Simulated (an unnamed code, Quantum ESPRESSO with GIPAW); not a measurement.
**Solid-state NMR of KY3F10 by GIPAW**

The task is to compute NMR shifts of KY3F10 site by site and to simulate its spectra.

Method: DFT, PBEsol, plane-wave PAW (pslibrary 1.0.0 recipes), scalar-relativistic, GIPAW; a patched development version of the program, in Quantum ESPRESSO with GIPAW 8.0dev (patched build).

## Step 1: The starting structure

The structure is trigonal, space group R3m (No. 160). The conventional cell has a = 8.939 Å, b = 8.939 Å, c = 10.020 Å, α = 90.00°, β = 90.00°, γ = 120.00°. Y has 7 F at 2.14 to 2.71 Å nearest. K has 7 F at 2.59 to 3.06 Å nearest. F has 2 Y at 2.14 Å nearest. F has 2 Y at 2.21 to 2.23 Å and 1 K at 3.06 Å nearest. F has 1 K at 2.59 Å and 3 Y at 2.71 Å nearest. Farther neighbours and most contacts between anions are not listed.

The cell is a computed entry of the Materials Project; it need not be the form that is stable at ambient conditions.

This structure had its atoms relaxed beforehand (DFT, PBEsol, plane-wave PAW, default files (PAW set soft_2), scalar-relativistic, the unnamed code), starting from the database entry, since shieldings follow bond lengths closely.

## Step 2: Self-consistent run

The shielding is a linear response of the occupied states, which this run provides. It is converged far beyond what an energy needs, since the response uses the wavefunctions themselves. No empty states are asked for: the response is solved without them. The mesh has a spacing of 0.35 Å⁻¹ at most. The PAW files were made with ld1.x from the pslibrary 1.0.0 recipes, with GIPAW reconstruction switched on (the recipe of F slightly mended, as the packaged one fails to give a sound file).

run_scf.py

```python
from ase import Atoms
from ase.calculators.espresso import Espresso, EspressoProfile

atoms = Atoms(
    ['Y', 'Y', 'Y', 'K', 'F', 'F', 'F', 'F', 'F', 'F', 'F', 'F', 'F', 'F'],
    cell=[
        [4.46946289, 2.58044560, 3.33993841],
        [-4.46946289, 2.58044560, 3.33993841],
        [0.00000000, -5.16089121, 3.33993841],
    ],
    scaled_positions=[
        [-0.00724711, 0.51681773, 0.51681773],
        [0.51681773, -0.00724711, 0.51681773],
        [0.51681773, 0.51681773, -0.00724711],
        [0.06340815, 0.06340815, 0.06340815],
        [0.77709298, 0.49178823, 0.77709298],
        [0.77709298, 0.77709298, 0.49178823],
        [0.82560090, 0.18771853, 0.47192833],
        [0.82560090, 0.47192833, 0.18771853],
        [0.49178823, 0.77709298, 0.77709298],
        [0.47192833, 0.18771853, 0.82560090],
        [0.47192833, 0.82560090, 0.18771853],
        [0.32173277, 0.32173277, 0.32173277],
        [0.18771853, 0.47192833, 0.82560090],
        [0.18771853, 0.82560090, 0.47192833],
    ],
    pbc=True,
)
atoms.calc = Espresso(
    profile=EspressoProfile(command='mpirun -np 4 pw.x -nk 4', pseudo_dir='./'),
    pseudopotentials={
        'Y': 'Y.pbesol-spn-kjpaw_psl.1.0.0-gipaw.UPF',
        'K': 'K.pbesol-spn-kjpaw_psl.1.0.0-gipaw.UPF',
        'F': 'F.pbesol-n-kjpaw_psl.1.0.0-gipaw.UPF',
    },
    input_data={
        'control': {'calculation': 'scf', 'prefix': 'x', 'outdir': './tmp/'},
        'system': {'ecutwfc': 55, 'ecutrho': 330, 'nbnd': 56},
        'electrons': {'conv_thr': 1.0e-10, 'mixing_beta': 0.7, 'electron_maxstep': 100},
    },
    kpts=(3, 3, 3),
    koffset=(0, 0, 0),
)
print('energy', atoms.get_potential_energy(), 'eV')
```

ASE writes espresso.pwi from it and starts pw.x, whose log goes to espresso.pwo.

Started as:

```console
$ python run_scf.py
```

Output:

```text
Warning: card &CELL ignored
Warning: card &FCP ignored
Warning: card &RISM ignored

     using ibrav=0 with symmetry is DISCOURAGED, use correct ibrav instead

     bravais-lattice index     =            0
     lattice parameter (alat)  =      11.6168  a.u.
     unit-cell volume          =    1559.6831 (a.u.)^3
     number of atoms/cell      =           14
     number of atomic types    =            3
     number of electrons       =       112.00
     number of Kohn-Sham states=           56
     kinetic-energy cutoff     =      55.0000  Ry
     charge density cutoff     =     330.0000  Ry
     scf convergence threshold =      1.0E-10
     mixing beta               =       0.7000
     number of iterations used =            8  plain     mixing
     Exchange-correlation= SLA-PW-PSX-PSC
                           (   1   4  10   8   0   0   0)
[...]
Y                11.00    88.90584     Y ( 1.00)
     K                 9.00    39.09830     K ( 1.00)
     F                 7.00    18.99840     F ( 1.00)

      6 Sym. Ops. (no inversion) found
[...]
number of k points=     6
[...]
Dense  grid:   157957 G-vectors     FFT dimensions: (  72,  72,  72)

     Smooth grid:    86021 G-vectors     FFT dimensions: (  60,  60,  60)

     Check: negative core charge=   -0.000003

     Initial potential from superposition of free atoms

     starting charge     111.9701, renormalised to     112.0000
     Starting wfcs are   87 randomized atomic wfcs

     Self-consistent Calculation

     iteration #  1     ecut=    55.00 Ry     beta= 0.70
     Davidson diagonalization with overlap
     ethr =  1.00E-02,  avg # of iterations =  1.0

     total energy              =   -1536.19681014 Ry
     estimated scf accuracy    <       2.10315444 Ry

     iteration #  2     ecut=    55.00 Ry     beta= 0.70
     Davidson diagonalization with overlap
     ethr =  1.88E-03,  avg # of iterations =  4.7

     total energy              =   -1536.72817949 Ry
     estimated scf accuracy    <       2.41728659 Ry

     iteration #  3     ecut=    55.00 Ry     beta= 0.70
     Davidson diagonalization with overlap
     ethr =  1.88E-03,  avg # of iterations =  2.8

     total energy              =   -1537.16612432 Ry
     estimated scf accuracy    <       0.02165421 Ry

[...]
total energy              =   -1537.19391417 Ry
[...]
iteration # 12     ecut=    55.00 Ry     beta= 0.70
     Davidson diagonalization with overlap
     ethr =  1.74E-11,  avg # of iterations =  3.7

     total energy              =   -1537.19391419 Ry
     estimated scf accuracy    <          4.3E-10 Ry

     iteration # 13     ecut=    55.00 Ry     beta= 0.70
     Davidson diagonalization with overlap
     ethr =  3.83E-13,  avg # of iterations =  4.3

     End of self-consistent calculation
     [one-electron energies left out]

!    total energy              =   -1537.19391419 Ry
     total all-electron energy =    -23497.287363 Ry
     estimated scf accuracy    <          7.4E-11 Ry

     The total energy is the sum of the following terms:
     one-electron contribution =    -396.44873929 Ry
     hartree contribution      =     258.70980324 Ry
     xc contribution           =    -159.48015194 Ry
     ewald contribution        =    -487.60665259 Ry
     one-center paw contrib.   =    -752.36817360 Ry

     convergence has been achieved in  13 iterations
[...]
JOB DONE.
```

Run time: 50 s. Hardware: 4 MPI ranks of Arm Neoverse V2, shared host; peak memory 1.3 GiB; 3.3 min of CPU time.

It converged in 13 cycles to an estimated accuracy of 7e-11 Ry, on 6 irreducible k-points.

## Step 3: Shieldings

The job finds the current that a weak uniform field induces (applied as a long wave, q_gipaw) and the field that this current makes at each nucleus. On atoms with p or d valence electrons much of the paramagnetic part arises close to the nucleus, where the PAW partial waves rebuild the true states. pawproj makes the reconstruction use the PAW data sets' own projectors.

nmr.in

```
&inputgipaw
  job = 'nmr'
  prefix = 'x'
  tmp_dir = './tmp/'
  restart_mode = 'from_scratch'
  verbosity = 'low'
  q_gipaw = 0.01
  spline_ps = .true.
  conv_threshold = 1.0d-14
  use_nmr_macroscopic_shape = .false.
  pawproj(1) = .true.
  pawproj(2) = .true.
  pawproj(3) = .true.
/
```

Started as:

```console
$ mpirun -np 4 gipaw.x -in nmr.in > nmr.out
```

Output:

```text
[banner, memory and clock lines left out]
[a note of our patched build left out]

     Parallelizing q-star over 1 images

     IMPORTANT: XC functional enforced from input :
     Exchange-correlation= PBESOL
                           (   1   4  10   8   0   0   0)
     Any further DFT definition will be discarded
     Please, verify this is what you really want

     Check: negative core charge=   -0.000003
[...]
projs nearly linearly dependent: l=0  n1,n2= 1, 2  s=  0.99281050
[...]
projs nearly linearly dependent: l=0  n1,n2= 1, 2  s=  0.99583929
[...]
WARNING: some symmetry operations do not permute x, y and z, so the susceptibility and the shape term are
     wrong: all shieldings move alike (in wurtzite BN nosym gave 13 and 6 ppm more at 3 and 6 points an axis).
     Run pw.x with nosym, and raise the mesh until the susceptibility stays

     alpha_pv=     77.3627 eV

     spline_ps is .false., expect some extrapolation errors

     q-space interpolation up to    66.00 Rydberg

     GIPAW job: nmr
     NMR macroscopic correction: no
[...]
Computing the magnetic susceptibility     isolve=0    ethr=  0.1000E-13
     Starting from scratch
     k-point #    1 of     6      pool #  1    cpu time:       1.7
[...]
End of magnetic susceptibility calculation

     f-sum rule (1st term):
          -104.4670          0.0000          0.0000
             0.0000       -104.4670         -0.0000
             0.0000         -0.0000       -104.4718

     f-sum rule (2nd term):
            -3.8632          0.0000          0.0000
            -0.0000         -3.8632         -0.0000
             0.0000         -0.0000         -3.8583

     f-sum rule (should be  -108.3023):
          -108.3302          0.0000          0.0000
             0.0000       -108.3302         -0.0000
             0.0000         -0.0000       -108.3301

[... susceptibilities left out ...]
     Contributions to the NMR chemical shifts: -------------------------------

     Macroscopic shape contribution in ppm:                    0.00
             0.0000          0.0000          0.0000
             0.0000          0.0000          0.0000
             0.0000          0.0000          0.0000

     Core contribution in ppm:

     Atom  1  Y   pos: ( -0.381024 -0.219984  0.557650)  core sigma:        3553.05
     Atom  2  Y   pos: (  0.381024 -0.219984  0.557650)  core sigma:        3553.05
     Atom  3  Y   pos: (  0.000000  0.439968  0.557650)  core sigma:        3553.05
     Atom  4  K   pos: (  0.000000 -0.000000  0.103351)  core sigma:        1192.38
     Atom  5  F   pos: (  0.207432 -0.119761  1.111604)  core sigma:         305.83
     Atom  6  F   pos: ( -0.000000  0.239522  1.111604)  core sigma:         305.83
     Atom  7  F   pos: (  0.463775  0.029158  0.806954)  core sigma:         305.83
     Atom  8  F   pos: (  0.257139  0.387062  0.806954)  core sigma:         305.83
     Atom  9  F   pos: ( -0.207432 -0.119761  1.111604)  core sigma:         305.83
     Atom 10  F   pos: (  0.206636 -0.416220  0.806954)  core sigma:         305.83
     Atom 11  F   pos: ( -0.257139  0.387062  0.806954)  core sigma:         305.83
     Atom 12  F   pos: (  0.000000 -0.000000  0.524405)  core sigma:         305.83
     Atom 13  F   pos: ( -0.206636 -0.416220  0.806954)  core sigma:         305.83
     Atom 14  F   pos: ( -0.463775  0.029158  0.806954)  core sigma:         305.83

     Bare contribution in ppm:

     Atom  1  Y   pos: ( -0.381024 -0.219984  0.557650)  bare sigma:          79.94
[...]
Atom  2  Y   pos: (  0.381024 -0.219984  0.557650)  bare sigma:          79.94
[...]
Atom  3  Y   pos: (  0.000000  0.439968  0.557650)  bare sigma:          79.94
[...]
Atom  4  K   pos: (  0.000000 -0.000000  0.103351)  bare sigma:         128.79
[...]
Atom  5  F   pos: (  0.207432 -0.119761  1.111604)  bare sigma:          51.01
[...]
Atom  6  F   pos: ( -0.000000  0.239522  1.111604)  bare sigma:          51.01
[...]
Atom  7  F   pos: (  0.463775  0.029158  0.806954)  bare sigma:          62.11
[...]
Atom  8  F   pos: (  0.257139  0.387062  0.806954)  bare sigma:          62.11
[...]
Atom  9  F   pos: ( -0.207432 -0.119761  1.111604)  bare sigma:          51.01
[...]
Atom 10  F   pos: (  0.206636 -0.416220  0.806954)  bare sigma:          62.11
[...]
Atom 11  F   pos: ( -0.257139  0.387062  0.806954)  bare sigma:          62.11
[...]
Atom 12  F   pos: (  0.000000 -0.000000  0.524405)  bare sigma:          87.52
[...]
Atom 13  F   pos: ( -0.206636 -0.416220  0.806954)  bare sigma:          62.11
[...]
Atom 14  F   pos: ( -0.463775  0.029158  0.806954)  bare sigma:          62.11
[...]
Diamagnetic contribution in ppm:

     Atom  1  Y   pos: ( -0.381024 -0.219984  0.557650)  dia sigma:         -28.29
[...]
Atom  2  Y   pos: (  0.381024 -0.219984  0.557650)  dia sigma:         -28.29
[...]
Atom 11  F   pos: ( -0.257139  0.387062  0.806954)  para sigma:          40.01
[...]
Atom 12  F   pos: (  0.000000 -0.000000  0.524405)  para sigma:         163.11
[...]
Atom 13  F   pos: ( -0.206636 -0.416220  0.806954)  para sigma:          40.01
[...]
Atom 14  F   pos: ( -0.463775  0.029158  0.806954)  para sigma:          40.01
[...]
Paramagnetic US occ-occ contribution in ppm:

     Atom  1  Y   pos: ( -0.381024 -0.219984  0.557650)  para_oo sigma:         -14.00
[...]
Atom  2  Y   pos: (  0.381024 -0.219984  0.557650)  para_oo sigma:         -14.00
[...]
Atom  3  Y   pos: (  0.000000  0.439968  0.557650)  para_oo sigma:         -14.00
[...]
Atom  4  K   pos: (  0.000000 -0.000000  0.103351)  para_oo sigma:          -0.45
[...]
Atom  5  F   pos: (  0.207432 -0.119761  1.111604)  para_oo sigma:           0.14
[...]
Atom  6  F   pos: ( -0.000000  0.239522  1.111604)  para_oo sigma:           0.14
[...]
Atom  7  F   pos: (  0.463775  0.029158  0.806954)  para_oo sigma:           0.42
[...]
Atom  8  F   pos: (  0.257139  0.387062  0.806954)  para_oo sigma:           0.42
[...]
Atom  9  F   pos: ( -0.207432 -0.119761  1.111604)  para_oo sigma:           0.14
[...]
Atom 10  F   pos: (  0.206636 -0.416220  0.806954)  para_oo sigma:           0.42
[...]
Atom 11  F   pos: ( -0.257139  0.387062  0.806954)  para_oo sigma:           0.42
[...]
Atom 12  F   pos: (  0.000000 -0.000000  0.524405)  para_oo sigma:           0.43
[...]
Atom 13  F   pos: ( -0.206636 -0.416220  0.806954)  para_oo sigma:           0.42
[...]
Atom 14  F   pos: ( -0.463775  0.029158  0.806954)  para_oo sigma:           0.42
[...]
Paramagnetic US L_R Q_R contribution in ppm:

     Atom  1  Y   pos: ( -0.381024 -0.219984  0.557650)  para_lq sigma:         905.73
[...]
Atom  2  Y   pos: (  0.381024 -0.219984  0.557650)  para_lq sigma:         905.73
[...]
Atom  3  Y   pos: (  0.000000  0.439968  0.557650)  para_lq sigma:         905.73
[...]
Atom  4  K   pos: (  0.000000 -0.000000  0.103351)  para_lq sigma:         105.09
[...]
Atom  5  F   pos: (  0.207432 -0.119761  1.111604)  para_lq sigma:        -311.27
[...]
Atom  6  F   pos: ( -0.000000  0.239522  1.111604)  para_lq sigma:        -311.27
[...]
Atom  7  F   pos: (  0.463775  0.029158  0.806954)  para_lq sigma:        -310.32
[...]
Atom  8  F   pos: (  0.257139  0.387062  0.806954)  para_lq sigma:        -310.32
[...]
Atom  9  F   pos: ( -0.207432 -0.119761  1.111604)  para_lq sigma:        -311.27
[...]
Atom 10  F   pos: (  0.206636 -0.416220  0.806954)  para_lq sigma:        -310.32
[...]
Atom 11  F   pos: ( -0.257139  0.387062  0.806954)  para_lq sigma:        -310.32
[...]
Atom 12  F   pos: (  0.000000 -0.000000  0.524405)  para_lq sigma:        -322.44
[...]
Atom 13  F   pos: ( -0.206636 -0.416220  0.806954)  para_lq sigma:        -310.32
[...]
Atom 14  F   pos: ( -0.463775  0.029158  0.806954)  para_lq sigma:        -310.32
[...]
Total NMR chemical shifts in ppm: ---------------------------------------
     (adopting the Simpson convention for anisotropy and asymmetry)-----------

     Atom  1  Y   pos: ( -0.381024 -0.219984  0.557650)  Total sigma:        2647.17
          2580.7837        -46.7814         11.5022
           -46.7814       2634.8021          6.6408
            -8.6805         -5.0117       2725.9103

     Y       1    anisotropy:   -140.11    eta:    0.6864
[...]
Atom  2  Y   pos: (  0.381024 -0.219984  0.557650)  Total sigma:        2647.17
[... its tensor is left out ...]
     Atom  3  Y   pos: (  0.000000  0.439968  0.557650)  Total sigma:        2647.17
[... its tensor is left out ...]
     Atom  4  K   pos: (  0.000000 -0.000000  0.103351)  Total sigma:        1255.83
          1248.9275          0.0000          0.0000
             0.0000       1248.9275         -0.0000
            -0.0000         -0.0000       1269.6412

     K       4    anisotropy:     20.71    eta:    0.0000
[...]
Atom  5  F   pos: (  0.207432 -0.119761  1.111604)  Total sigma:          83.89
            36.6734        147.0161         -1.0534
           147.0161        206.4330          0.6082
            -0.8505          0.4910          8.5773

     F       5    anisotropy:    311.13    eta:    0.2740
[...]
Atom  6  F   pos: ( -0.000000  0.239522  1.111604)  Total sigma:          83.89
[... its tensor is left out ...]
     Atom  7  F   pos: (  0.463775  0.029158  0.806954)  Total sigma:         141.22
            66.4047         -7.4243         -8.2617
           -10.1188        145.6035        134.8204
            -7.9193        133.9819        211.6515

     F       7    anisotropy:    264.54    eta:    0.1469
[...]
Atom  8  F   pos: (  0.257139  0.387062  0.806954)  Total sigma:         141.22
[... its tensor is left out ...]
     Atom  9  F   pos: ( -0.207432 -0.119761  1.111604)  Total sigma:          83.89
[... its tensor is left out ...]
     Atom 10  F   pos: (  0.206636 -0.416220  0.806954)  Total sigma:         141.22
[... its tensor is left out ...]
     Atom 11  F   pos: ( -0.257139  0.387062  0.806954)  Total sigma:         141.22
[... its tensor is left out ...]
     Atom 12  F   pos: (  0.000000 -0.000000  0.524405)  Total sigma:         277.23
           283.0048          0.0000          0.0000
             0.0000        283.0048         -0.0000
             0.0000         -0.0000        265.6700

     F      12    anisotropy:    -17.33    eta:    0.0000
[...]
Atom 13  F   pos: ( -0.206636 -0.416220  0.806954)  Total sigma:         141.22
[... its tensor is left out ...]
     Atom 14  F   pos: ( -0.463775  0.029158  0.806954)  Total sigma:         141.22
[... its tensor is left out ...]
```

Run time: 8.9 min. Hardware: 4 MPI ranks; peak memory 0.73 GiB; 35 min of CPU time.

The f-sum rule is met to 0.028 of 108.3 (0.03 %). Converged shieldings require that this miss be small, but a small miss does not prove them. gipaw.x warns that with these symmetry operations the susceptibility and the shape term are unreliable; the other terms are not touched.

From the symmetric part of each tensor, with principal values σ11 ≤ σ22 ≤ σ33: σ_iso is their mean, the span is σ33 − σ11 and the skew 3(σ_iso − σ22)/span. (gipaw.x prints an anisotropy in another convention.)

```
site  atom no.  atoms in cell  σ_iso (ppm)  span (ppm)   skew
   Y         1              3       2647.2       172.2  -0.26
   K         4              1       1255.8        20.7   1.00
F(1)         5              3         83.9       339.5   0.67
F(2)         7              6        141.2       277.5   0.81
F(3)        12              1        277.2        17.3  -1.00
```

The macroscopic shape term is switched off. For a spherical sample the valence susceptibility of this run would add about 7 ppm to every site, a rough estimate, since the susceptibility converges slowly and lacks part of the PAW terms, above all in hexagonal and trigonal cells. Differences within the crystal don't depend on it, but shieldings of different compounds can't be compared to better than a few ppm without it.

An axis of order three or more runs through K and F(3), so two principal values coincide and the skew is ±1. In this run the largest span is that of F(1) (site symmetry m), with principal values -48.2, 8.6 and 291.3 ppm.

How the isotropic values are made up (ppm). The core part is that of the free atom's core; bare is the current of the smooth valence states; the last two are what the PAW spheres add to the diamagnetic and the paramagnetic current:

```
site    core   bare  reconstruction, dia  reconstruction, para
   Y  3553.1   79.9                -28.3                -957.5
   K  1192.4  128.8                 -3.5                 -61.8
F(1)   305.8   51.0                 43.3                -316.3
F(2)   305.8   62.1                 43.2                -269.9
F(3)   305.8   87.5                 42.8                -158.9
```

(Continued in part 2 of 2.)

[Banner, clock, file and message-heading lines were taken out of the pw.x and gipaw.x logs.]

[Logs are printed without paths, hosts, clocks, repeated set-up lines and the standing remarks that a program may print on its own settings, such as how far it seeks lower states.]

[Hosts, paths, dates, database ids (printed as entryN), source tags and the programs' standing remarks are cut or masked in the printed files.]

[Where no reference line passes its bar on scatter, no shift is given, so a measured shift of this compound may stand uncompared.]
